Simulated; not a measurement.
# Angle-resolved view of bilayer T-MgBr2, part 2 of 3

Wanted: the bands by layer, the work function or ionisation potential, and valence spectra of bilayer T-MgBr2.

DFT, PBEsol, plane-wave PAW, default files, scalar-relativistic (the session's first sound run).

So far, gap on the k-mesh (eV): step 2 (relaxing the atoms) 4.64.

### Step 3. Layer-resolved bands, DOS and potential (continued)

A(k,E), total over k along the path and E. Zero: valence-band maximum.

Ten even steps from '_' (0.0 eV⁻¹) to '@' (9.6 eV⁻¹), each cell a mean:
```
____....::====++++----::::::----::..__....::::--::----..____
........::::::__..::..______..::--::::--::::::--::..____....
..............::::..::------::..::----::..__________::::....
__________________::..........::..____..::--::----::________
____________________..........______________________________
____________________________________________________________
____________________________________________________________
____________________________________________________________
____________________________________________________________
____________________________________________________________
____________________________________________________________
____________________________________________________________
______________....::--==++==--::::..________________________
------------++**##%%@@@@@@@@@@%%**++********++++++==------::
----::==++**==--==++--::::::--==++++======++======----------
..::--::::::------..__________..::::::::::::::::--====--::..
====----------..__________________..--..____________..--====
++==----------::::..............::::::------::----::------++
..::--::..________................____..::--------------::..
____________________________________________________________
____________________________________________________________
____________________________________________________________
```
Columns: k along the path (Å⁻¹) from 0 to 2.60; rows upwards: E (eV) from -5.35 to 7.56.

A(k,E), top over k along the path and E. Zero: valence-band maximum.

Ten even steps from '_' (0.00 eV⁻¹) to '@' (2.65 eV⁻¹), each cell a mean:
```
____..::::++++****==--------------..__..::--------====..____
::::::..::--::....::..______..::------------------..____::::
....::::......----..::------::..--------..________..----::..
________________..::::......::::..____..--==--------________
____________________..........______________________________
____________________________________________________________
____________________________________________________________
____________________________________________________________
____________________________________________________________
____________________________________________________________
____________________________________________________________
____________________________________________________________
______________....::--==++==--::::..________________________
------------++**##%%@@@@@@@@@@%%**++**********++++==--------
====--++****==--==++==::::::--==++++======++==++++==----====
..::--::::::====--..__________..------::::::::::--==++==::..
++++========--..__________________..--::____________..--++++
++==------------::::::::::::::::::----------------------==++
..::--::..________....::::::......____..::------==------::..
____________________________________________________________
____________________________________________________________
____________________________________________________________
```
Columns: k along the path (Å⁻¹) from 0 to 2.60; rows upwards: E (eV) from -5.35 to 7.56.

A(k,E), middle over k along the path and E. Zero: valence-band maximum.

Ten even steps from '_' (0.01 eV⁻¹) to '@' (4.36 eV⁻¹), each cell a mean:
```
______....::::::::________________________..........::..____
________......__..::..________::::::::::::::::::::..________
........______....__..------::__..::::....____..____........
__________________..__________....____....::..::::..________
____________________....__....______________________________
____________________________________________________________
____________________________________________________________
____________________________________________________________
____________________________________________________________
____________________________________________________________
____________________________________________________________
____________________________________________________________
______________....::::--====--::::..________________________
::----------++++####@@@@@@@@@@%%**++++++**++++==++==------::
::::::--==++==----==--......----============------::::::::::
..::::::::::::::--..__________..::........::::::--====--::..
--------::::--::__________________..::..____________..------
++==--------::::....__________....::::--::::::::::::::::--++
..::--::..________..............______..::::------------::..
____________________________________________________________
____________________________________________________________
____________________________________________________________
```
Columns: k along the path (Å⁻¹) from 0 to 2.60; rows upwards: E (eV) from -5.35 to 7.56.

Peaks of A(k,E) at the labelled points: for each region the eleven nearest the zero at most, each over 6 % of that point's highest, and the highest may be left out; weight and spread sum the levels within three half widths or 0.3 eV, so near peaks share levels. Peaks of the spectral function, the first 40 of 93 rows:

```csv
point,weight on,E (eV),A (1/eV),weight near the peak,rms spread of levels (eV)
K,total,-3.09,7.192,2,0.077
K,total,-2.95,7.306,2,0.077
K,total,-2.65,13.34,5,0.215
K,total,-2.37,13.23,4,0.14
K,total,-1.95,6.86,2,0.112
K,total,-1.73,6.665,2,0.112
K,total,-0.89,12.85,2,0
K,total,-0.49,12.69,2,0
K,total,6.13,6.313,1,0
K,total,6.67,6.432,1,0
K,top,-3.09,1.889,0.581,0.077
K,top,-2.95,2.306,0.581,0.077
K,top,-2.65,3.301,1.53,0.225
K,top,-2.37,4.691,1.204,0.138
K,top,-1.95,2.114,0.561,0.111
K,top,-1.73,1.708,0.561,0.111
K,top,-0.89,4.278,0.668,0
K,top,-0.49,3.516,0.552,0
K,top,6.13,2.152,0.341,0
K,top,6.67,2.442,0.38,0
K,middle,-3.09,3.378,0.828,0.076
K,middle,-2.95,2.661,0.828,0.076
K,middle,-2.65,6.665,1.92,0.194
K,middle,-2.37,3.803,1.575,0.134
K,middle,-1.95,2.616,0.872,0.111
K,middle,-1.73,3.225,0.872,0.111
K,middle,-0.89,4.24,0.656,0
K,middle,-0.49,5.593,0.885,0
K,middle,6.13,1.981,0.314,0
K,middle,6.67,1.526,0.236,0
Γ,total,-3.27,6.442,1,0
Γ,total,-2.75,6.451,1,0
Γ,total,-0.91,6.709,1,0
Γ,total,-0.41,17.39,4,0.039
Γ,total,-0.35,17.62,7,0.157
Γ,total,-0.05,23.29,7,0.139
Γ,total,4.65,6.361,1,0
Γ,total,5.27,6.448,1,0
Γ,total,5.97,12.37,2,0.001
Γ,total,7.09,6.633,2,0.092
```

The DOS has structure finer than the step of the table below, so its rows give means over 1 eV, whole bins alone (the curve runs from -15.6 to 8.42 eV). Peaks (eV: height): total -13.0: 17.8, -3.1: 7.39, -0.5: 16.0, 7.6: 7.75; Br 4p -2.8: 6.47, -0.5: 15.8; Br 4s -13.0: 17.5; Mg 3s -13.5: 0.659, -3.2: 1.19, 5.6: 1.46, 6.1: 2.69; Mg 3p* 6.7: 3.95, 7.6: 7.31.

* holds the states left over by the projection beside any projected weight of its own. DOS against E, zero at the valence-band maximum; means over each step; values in states/eV/cell:

```csv
E (eV),total,Br 4p,Br 4s,Mg 3s,Mg 3p*
-15,0,0,0,0,0
-14,0.777,0.00526,0.604,0.167,1.3e-5
-13,7.22,0.0406,6.93,0.244,1.7e-4
-12,4.7e-5,0,4.7e-5,0,0
-11,0,0,0,0,0
-10,0,0,0,0,0
-9,0,0,0,0,0
-8,0,0,0,0,0
-7,0,0,0,0,0
-6,0,0,0,0,0
-5,0,0,0,0,0
-4,0.181,0.143,0.00216,0.0350,0.00114
-3,5.86,4.95,0.164,0.674,0.0738
-2,4.10,3.94,0.0151,0.0433,0.103
-1,8.83,8.64,0.0178,0.0297,0.149
0,5.03,4.97,0.00516,0.00460,0.0474
1,0,0,0,0,0
2,0,0,0,0,0
3,0,0,0,0,0
4,0.00125,1.7e-4,2.7e-4,7.3e-4,8.4e-5
5,0.375,0.0635,0.0397,0.208,0.0644
6,3.62,0.643,0.158,1.74,1.08
7,4.07,0.148,0.0246,0.301,3.60
```

Sums over each group's atoms; a table of it gives point samples, which can step over narrow peaks. The DOS of the group by E, zero at the valence-band maximum; 7 of 8 lines; values in states/eV:

```csv
E (eV),other layers: Br 4p,layer 1: Br 4p,layer 3: Br 4p,other layers: Br 4s,layer 1: Br 4s,layer 3: Br 4s,layer 2: Mg 3s
-14,1.6e-4,1.1e-4,5.2e-5,0.0345,0.0117,0.0227,0.0121
-12,0,0,0,0,0,0,0
-10,0,0,0,0,0,0,0
-8,0,0,0,0,0,0,0
-6,0,0,0,0,0,0,0
-4,1.7e-5,7.8e-6,9.3e-6,0,0,0,4.2e-6
-2,1.61,0.801,0.813,0.00656,0.00217,0.00440,0.0229
0,1.59,0.743,0.850,0.00182,2.9e-4,0.00153,1.0e-3
2,0,0,0,0,0,0,0
4,0,0,0,0,0,0,0
6,0.385,0.194,0.191,0.0978,0.0495,0.0483,1.04
8,0.0626,0.0301,0.0325,0.00535,0.00282,0.00253,0.0561
```

This run's widths, added to any smearing of the DOS itself: Gaussian 0.2 eV, Lorentzian 0.1 eV plus 0.03 an eV of depth. The intensity by binding energy, zero at the valence-band maximum; values in % of the maximum within 13 eV:

```csv
binding energy (eV),21.2 eV,150 eV,1486.7 eV,5414.7 eV
-1,1.02,0.761,1.07,0.548
0,30.0,20.5,30.1,14.6
1,62.8,43.8,62.7,30.4
2,28.4,20.1,28.7,14.1
3,42.1,35.5,46.1,24.2
4,2.07,1.79,2.31,1.24
5,0.538,0.560,0.688,0.426
6,0.270,0.390,0.441,0.325
7,0.166,0.374,0.388,0.334
8,0.113,0.440,0.426,0.413
9,0.0828,0.611,0.563,0.591
10,0.0632,1.01,0.901,0.993
11,0.0499,2.14,1.88,2.13
12,-,7.95,6.92,7.93
13,-,103,89.5,103
14,-,15.1,13.1,14.9
15,-,2.76,2.41,2.74
```

Maxima picked by a test of local sharpness, so broad peaks and shoulders can be missing; peaks within 0.45 eV of a curve's cut are left out. Valence peaks, by row:

```csv
photon energy (eV),binding energy (eV),height (% of the maximum within 13 eV),main shell,its share (%)
21.2,2.851,44.11,Br 4p,99.55
21.2,0.4508,100,Br 4p,99.99
150,13.05,105.7,Br 4s,98.78
150,2.901,36.23,Br 4p,81.44
150,0.4508,68.34,Br 4p,99.11
1487,13.05,92.01,Br 4s,99.19
1487,2.851,47.67,Br 4p,91.9
1487,0.4508,100,Br 4p,99.73
5415,13.05,105.8,Br 4s,99.64
5415,2.901,24.94,Br 4p,84.15
5415,0.4508,48.37,Br 4p,99.41
```

The planar mean, electrostatic potential oscillates, so the rows of the table below give means over windows of 1 Å about each position, cut where the curve ends. Its maxima inside the range that stand out by 2 % of the span (Å: eV): 8.5: -0.713, 9.9: -0.938, 12.2: 6.66, 14.5: -0.938, 15.9: -0.713. Its minima: 7.7: -7.32, 9.2: -5.40, 10.6: -7.32, 13.8: -7.32, 15.2: -5.40, 16.7: -7.32.

From the valence-band maximum. Table of planar mean, electrostatic potential by z; means over each step:

z (Å), planar mean, electrostatic potential (eV) and a bar from the least value:
```
        0       7.34 ##############################
        1       7.34 ##############################
        2       7.34 ##############################
        3       7.34 ##############################
        4       7.34 ##############################
        5       7.32 ##############################
        6       7.03 #############################
        7       1.05 ###############
        8      -4.98 #
        9      -3.58 ####
       10      -3.21 #####
       11      -3.38 ####
       12       6.07 ###########################
       13       1.40 ################
       14      -5.22 
       15      -3.51 ####
       16      -3.03 #####
       17      -3.70 ####
       18       6.24 ###########################
       19       7.29 ##############################
       20       7.33 ##############################
       21       7.34 ##############################
       22       7.34 ##############################
       23       7.34 ##############################
       24       7.34 ##############################
```

The intensity has structure finer than the step of the table below, so its rows give means over 1 eV, whole bins alone (the curve runs from -15.6 to 1.42 eV). Peaks (eV: height): Br K-beta valence -1.0: 100.0; Br K-beta valence, E along x -1.1: 99.4; Br K-beta valence, E along y -1.1: 99.4; Br K-beta valence, E along z -0.8: 102; Br L3-N1 -13.1: 99.9.

Shapes are the site's partial DOS without matrix elements, which overweights lines from ligand s bands. Intensity against emission energy less the core level's binding energy, zero at the valence-band maximum; means over each step; values in % of the unpolarised maximum:

```csv
emission energy less the core level's binding energy (eV),Br K-beta valence,"Br K-beta valence, E along x","Br K-beta valence, E along y","Br K-beta valence, E along z",Br L3-N1,"Mg L2,3"
-15,1.36,1.33,1.33,1.42,15.8,1.32
-14,1.66,1.60,1.60,1.77,49.3,15.7
-13,1.97,1.90,1.90,2.11,89.4,20.7
-12,2.24,2.20,2.20,2.31,37.5,1.75
-11,2.64,2.63,2.63,2.65,12.6,0.515
-10,3.25,3.27,3.27,3.22,5.99,0.264
-9,4.17,4.20,4.20,4.10,3.48,0.175
-8,5.58,5.64,5.64,5.45,2.28,0.142
-7,7.88,7.99,7.99,7.64,1.64,0.144
-6,12.0,12.2,12.2,11.5,1.28,0.194
-5,20.3,20.8,20.8,19.4,1.17,0.407
-4,38.1,39.0,39.0,36.1,1.65,6.90
-3,64.5,66.0,66.0,61.6,3.04,62.9
-2,86.2,87.8,87.8,83.0,1.77,5.94
-1,98.2,97.4,97.4,99.7,1.04,3.31
0,76.3,73.4,73.4,82.1,0.649,0.638
```

Sums over each group's atoms; left-over states aren't shared out by site. Site centres, by row:

```csv
group,element,shell,occupied states,centre of occupied part (eV),centre up to the window's top (eV)
layer 1,Br,4s,1.934,-12.83,-12.27
layer 1,Br,4p,5.671,-1.419,-1.089
layer 2,Mg,3s,0.599,-6.552,1.895
layer 3,Br,4s,1.934,-12.85,-12.3
layer 3,Br,4p,5.669,-1.483,-1.158
other layers,Br,4s,3.868,-12.84,-12.29
other layers,Br,4p,11.34,-1.451,-1.123
other layers,Mg,3s,0.599,-6.552,1.895
```

Window up to 8.4 eV. Shell moments, by row:

```csv
element,shell,occupied states an atom,centre of occupied part (eV),rms width of occupied part (eV),centre up to the window's top (eV),rms width up to the window's top (eV)
Br,4s,1.934,-12.84,1.694,-12.29,3.6
Br,4p,5.67,-1.451,1.139,-1.123,1.93
Mg,3s,0.599,-6.552,4.988,1.895,6.679
Mg,3p*,0.187,-1.559,0.9164,7.158,1.799
```

Recipe: projected DOS times atomic cross section and asymmetry factor (linear light, 0° from the polarisation), occupied states only, Fermi edge at 300 K, a Lorentzian width of 0.1 eV growing by 0.03 eV per eV of binding energy, and a resolution of 0.2 eV. Each atom is damped by exp[−depth/(λ cos θ)], θ = 30° from the normal, λ from the universal curve. Curves are cut 10 eV under the photon energy, above any shell that the free atom's threshold puts out of reach, or at the lower edge of the window: 11.2 eV at 21.2 eV, 15.6 eV at 150 eV, 15.6 eV at 1486.7 eV and 15.6 eV at 5414.7 eV. A star in tables and legends marks shells that hold the states left over by the projection (1.2 % of the filled ones), a stand-in for orbitals that the files don't project on. Matrix elements of the solid and inelastic losses aren't modelled, nor non-dipole terms, which matter above 3 keV.

How the area divides among the shells (%):

```csv
shell,21.2 eV,150 eV,1486.7 eV,5414.7 eV
Br 4s,0.0,47.2,35.7,57.1
Br 4p,99.8,50.1,63.5,42.4
Mg 3s,0.1,2.4,0.8,0.6
```

Cross sections used, in Mb an electron:

```csv
shell,21.2 eV,150 eV,1486.7 eV,5414.7 eV
Br 4s,-,0.046,0.0013,9.5e-5
Br 4p,3.2,0.026,8.7e-4,3.2e-5
Mg 3s,0.12,0.016,1.8e-4,6.3e-6
```

The run (SCF, states at listed k-points, fields at the nuclei and DOS, PBEsol, MgBr2, 6 atoms, k-mesh 12×12×1, cutoff 420 eV) took 8.8 s on 4 threads of Arm Neoverse V2, shared host.

(Continued in part 3 of 3.)

[Logs are printed without paths, hosts, clocks, repeated set-up lines and the standing remarks that a program may print on its own settings, such as how far it seeks lower states.]

[Hosts, paths, dates, database ids (printed as entryN), source tags and the programs' standing remarks are cut or masked in the printed files.]

[Maps of the electrostatic potential energy from the program leave out the sawtooth potential of an applied field or a dipole correction, so their vacuum need not be flat; work functions include it.]
